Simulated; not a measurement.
# Sr2NiWO6: the Hubbard U worked by hand

Given the printed responses of Sr2NiWO6, obtain U by hand and check it against the program.

Method: PBE, U by linear response; plane waves, U on orthogonalised atomic orbitals unless named otherwise, collinear spin, no spin–orbit coupling.

**1. Starting point**

It takes space group I4/m (No. 87, tetragonal). Conventional cell: a = 5.557 Å, b = 5.557 Å, c = 7.913 Å, α = 90.00°, β = 90.00°, γ = 90.00°. Sr has 12 O at 2.62 to 2.97 Å nearest. Nearest to Ni lie 6 O at 2.02 to 2.04 Å. Nearest to W lie 6 O at 1.92 to 1.94 Å. Nearest to O lie 1 W at 1.92 Å and 1 Ni at 2.04 Å and 4 Sr at 2.62 to 2.97 Å. O has 1 W at 1.94 Å and 1 Ni at 2.02 Å and 4 Sr at 2.78 Å nearest. Farther neighbours and most contacts between anions are not listed.

**2. The response run**

Input file input.yaml:

```yaml
crystal:
  lattice:
    - [-2.77855, 2.77855, 3.95655]
    - [2.77855, -2.77855, 3.95655]
    - [2.77855, 2.77855, -3.95655]
  atoms:
    - { symbol: Sr, position: [0.75, 0.25, 0.5] }
    - { symbol: Sr, position: [0.25, 0.75, 0.5] }
    - { symbol: Ni, position: [0.0, 0.0, 0.0], spin: 1.9 }
    - { symbol: W, position: [0.5, 0.5, 0.0] }
    - { symbol: O, position: [0.227, 0.289, 0.516] }
    - { symbol: O, position: [0.289, 0.773, 0.062] }
    - { symbol: O, position: [0.773, 0.711, 0.484] }
    - { symbol: O, position: [0.711, 0.227, 0.938] }
    - { symbol: O, position: [0.255, 0.255, 0.0] }
    - { symbol: O, position: [0.745, 0.745, 0.0] }
magnetization:
  spin_polarized: true
kpoints:
  mp_grid: { grid: [6, 6, 6] }
hamiltonian:
  xc: pbe
  hubbard:
    sites: [{ species: Ni, l: d, u_eff: linear-response }]
    projectors: ortho-atomic
    lr: { qmesh: [2, 2, 2] }
scf:
  occupations: { method: fermi_dirac, width: 0.05 }
output:
  eigenvalues: true
```

On the command line:

```sh
$ dft run input.yaml --threads 8 --pin off --max-ram 14336MiB --backend cpu --events-out ev --progress --plain --runs-dir out
```

Numbers of over 12 decimals in the logs are rounded to 6 here.

What it wrote:

```text
Engine: dft, aarch64-unknown-linux-gnu
Pseudopotentials: kind: paw
Pseudopotential: Sr, paw, valence charge 10, recommended cutoff 420 eV (normal), Sr.paw
Pseudopotential: Ni, paw, valence charge 18, recommended cutoff 420 eV (normal), Ni.paw
Pseudopotential: W, paw, valence charge 14, recommended cutoff 420 eV (normal), W.paw
[...]
k-point 1 ↑: bands = [... 40 lower, 9.5549, 9.7789, 9.9144, 9.9342, 10.1476, 13.4920, 13.6958, 13.8158, ... 7 higher]
  k-point 2 ↑: bands = [... 40 lower, 9.2250, 9.5287, 9.6319, 9.8947, 10.1272, 13.4164, 14.0665, 14.1094, ... 7 higher]
  k-point 35 ↓: bands = [... 40 lower, 9.7075, 9.7075, 10.0471, 13.3738, 14.3163, 14.3163, 14.5957, 14.7651, ... 7 higher]
Occupation matrices written to <dir>
[key lines of the parts left out:]
SCF converged after 18 iterations
Magnetization: 2.0000 μB (45.0000 up, 43.0000 down)
Free energy (F): -26724.579571 eV
Fermi energy:    11.943058 eV
```

It took 2.3 min on 8 threads of Arm Neoverse V2, shared host; peak memory 2.7 GiB.

The cell holds one Ni shell, so at each wavevector the bare response χ₀ and the screened one χ are single numbers (electrons per eV of shift):

| q (fractions) | weight | χ₀ | χ |
| --- | --- | --- | --- |
| 0 0 0 | 0.125 | -0.1752 | -0.08145 |
| 0 0 -0.5 | 0.25 | -0.185 | -0.08253 |
| 0 -0.5 0 | 0.5 | -0.1875 | -0.08222 |
| -0.5 -0.5 -0.5 | 0.125 | -0.1805 | -0.08175 |

**3. U from the wavevectors**

In the supercell that the mesh stands for, the matrices χ₀ and χ are diagonal in q. The on-site element of χ₀⁻¹ − χ⁻¹ is then the weighted mean of 1/χ₀(q) − 1/χ(q):

| q | 1/χ₀ | 1/χ | difference (eV) | × weight |
| --- | --- | --- | --- | --- |
| 0 0 0 | -5.708 | -12.277 | 6.570 | 0.821 |
| 0 0 -0.5 | -5.405 | -12.117 | 6.711 | 1.678 |
| 0 -0.5 0 | -5.333 | -12.162 | 6.829 | 3.415 |
| -0.5 -0.5 -0.5 | -5.540 | -12.232 | 6.692 | 0.837 |

The sum is U = 6.75 eV.

**4. A self-consistent U**

input.yaml: that of step 2 with these lines changed.

```diff
@@ -19,3 +19,3 @@
 kpoints:
-  mp_grid: { grid: [6, 6, 6] }
+  mp_grid: { grid: [5, 5, 5] }
 hamiltonian:
@@ -23,5 +23,5 @@
   hubbard:
-    sites: [{ species: Ni, l: d, u_eff: linear-response }]
+    sites: [{ species: Ni, l: d, u_eff: self-consistent }]
     projectors: ortho-atomic
-    lr: { qmesh: [2, 2, 2] }
+    lr: { max_cycles: 12 }
 scf:
```

What it wrote:

```text
[...]
LR-U cycle 1: input U_eff = [0.000] eV
Crystal: 10 atoms, lattice volume = 122.184 Å³
Basis set: ecut = 420 eV, 2421 PW (Γ)
Bands: 55, of which v1, the nominal top of the filled ones, is band 44 counted from 1 (43 counted from 0)
Symmetry: 8 space group operations
[...]
k-points: 21 of 125
[...]
Starting moments: Σ|m| = 1.9 μB on 1 of 10 sites
[...]
k-point 1 ↑: bands = [... 40 lower, 9.4869, 9.7948, 9.8615, 9.9880, 10.1327, 13.4796, 13.7580, 13.8669, ... 7 higher]
  k-point 2 ↑: bands = [... 40 lower, 9.2552, 9.4010, 9.5878, 9.8681, 10.1073, 13.3988, 14.1840, 14.1906, ... 7 higher]
  k-point 20 ↓: bands = [... 40 lower, 9.8133, 9.8375, 9.9606, 13.4788, 14.1708, 14.2200, 14.4193, 14.4517, ... 7 higher]
Occupation matrices written to <dir>
[key lines of the parts left out:]
SCF converged after 18 iterations
Magnetization: 2.0000 μB (45.0000 up, 43.0000 down)
Free energy (F): -26724.743611 eV
Fermi energy:    11.960597 eV
```

Wall time 51 s (8 threads); peak memory 1.8 GiB.

This run (PBE, one cell, self-consistent) fed each U back as the input of the next response:

| cycle | U in (eV) | U out (eV) |
| --- | --- | --- |
| 1 | 0 | 6.57 |
| 2 | 6.57 | 5.51 |
| 3 | 5.51 | 5.648 |
| last | ? | ? |

Take U out as linear in U in through cycles 2 and 3: the slope is (5.648 − 5.51) / (5.51 − 6.57) = -0.130, and the fixed point U = (5.51 − (-0.130) × 6.57) / (1 − (-0.130)) = 5.63 eV.

**5. Summary of results**

| Property | Result |
| --- | --- |
| U by hand | 6.75 eV |
| the program's plain matrix element | 6.75 eV |
| the U that it reports | 6.75 eV |
| fixed point from cycles 2 and 3 | 5.63 eV |
| U after 5 cycles | 5.63 eV |

The hand sum gives 6.75 eV against the program's plain element of 6.75 eV. The point q = 0 alone, where all images are shifted together, would give 6.57 eV. Inverting the averaged responses instead, 1/⟨χ₀⟩ − 1/⟨χ⟩ = 6.75 eV, leaves out how a shift on one site moves its neighbours. The line through two cycles predicts 5.63 eV; the run ended at 5.63 eV after 5 cycles. A slope between −1 and 0 makes the cycles close in from both sides. That run uses one cell, so its U is not converged with the distance between images. U belongs to the state on which the response was measured and to the projectors (ortho-atomic); the state printed in the log is the closing SCF at the computed U.

[Logs and program files are shortened in this print: banners, set-up blocks, solver, clock and traceback lines can be left out without a mark of their own.]

[Logs are printed without paths, hosts, clocks, repeated set-up lines and the standing remarks that a program may print on its own settings, such as how far it seeks lower states.]

[Hosts, paths, dates, database ids (printed as entryN), source tags and the programs' standing remarks are cut or masked in the printed files.]

[Where a cell is said to come from a database of computed structures, the database is the Materials Project.]
